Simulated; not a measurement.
## Si2W (I4/mmm): free strain along c against strain, fitted and tested on a withheld row

System: Si2W (I4/mmm), 2 Si and 1 W in the cell. From the study “Si2W (I4/mmm) under biaxial strain in the (001) plane, that of a and b”.

Method: DFT PBEsol, scalar-relativistic, plane waves, PAW; PAW set soft_1. Settings shared by all rows: cutoff 420 eV. Spin-orbit coupling is left out, which can matter for the heavy elements here. The PAW files were made for PBE; the program adapts parts of them to the functional of the run, but their partial waves stay those of PBE, an approximation that was not tested in this session. Only the zone centre was solved, so an instability at another wavevector cannot show here.

Stress is positive in compression; energies are extrapolated to zero smearing, and E0 is that at rest; the edges not held and the atoms are relaxed in each cell; all runs use 20×20×20 k points and Methfessel-Paxton smearing of 0.2 eV.

The table, with one value held back:

```
strain (%)  free strain along c (%)
        -4                    1.817
        -3                    1.271
        -2                    0.793
        -1                    0.374
         0                    0.000
         1                   -0.337
         2                        ?
         3                   -0.927
         4                   -1.189
```

**Question.** Choose a law, fit it, and give the withheld free strain along c (strain = 2 %).

**Law.** A free edge answers a strain in proportion at first, so a cubic holds the ratio and its change. In symbols, y = c0 + c1 x + c2 x² + c3 x³, both in %, with free strain along c in %.

**Fit.** Least squares on 8 rows gives c0 = -0.0020687, c1 = -0.35362, c2 = 0.019647 and c3 = -0.0013858.

```
strain (%)  computed      fit  computed − fit
        -4     1.817   1.8155          0.0015
        -3     1.271   1.2730         -0.0020
        -2     0.793   0.7948         -0.0018
        -1     0.374   0.3726          0.0014
         0     0.000  -0.0021          0.0021
         1    -0.337  -0.3374          0.0004
         3    -0.927  -0.9235         -0.0035
         4    -1.189  -1.1909          0.0019
```

At zero strain the ratio is −c1 = 0.354, the biaxial relaxation ratio of this plane.

**Prediction.** At strain = 2 % the law predicts -0.6418 %. The computed value is -0.645 %, 0.0032 below the prediction (0.5 % of it). The row lies between fitted rows, so this is an interpolation. The miss is 1.6 times the rms residual of the fit, 0.0020.

Wall times in the study that this comes from, which may hold more runs than are used here (PBEsol, Si2W, 3 atoms, cutoff 420 eV), all on 4 threads of Arm Neoverse V1, shared host:

| run | k-mesh | runs | wall time |
| --- | --- | --- | --- |
| cell relaxation | 18×18×18 | 1 | 23 s |
| cell relaxation | 20×20×20 | 9 | 25 to 40 s each |
| DFPT phonons | 20×20×20 | 9 | 95 s to 1.8 min each |

[Logs are printed without paths, hosts, clocks, repeated set-up lines and the standing remarks that a program may print on its own settings, such as how far it seeks lower states.]

[Hosts, paths, dates, database ids (printed as entryN), source tags and the programs' standing remarks are cut or masked in the printed files.]
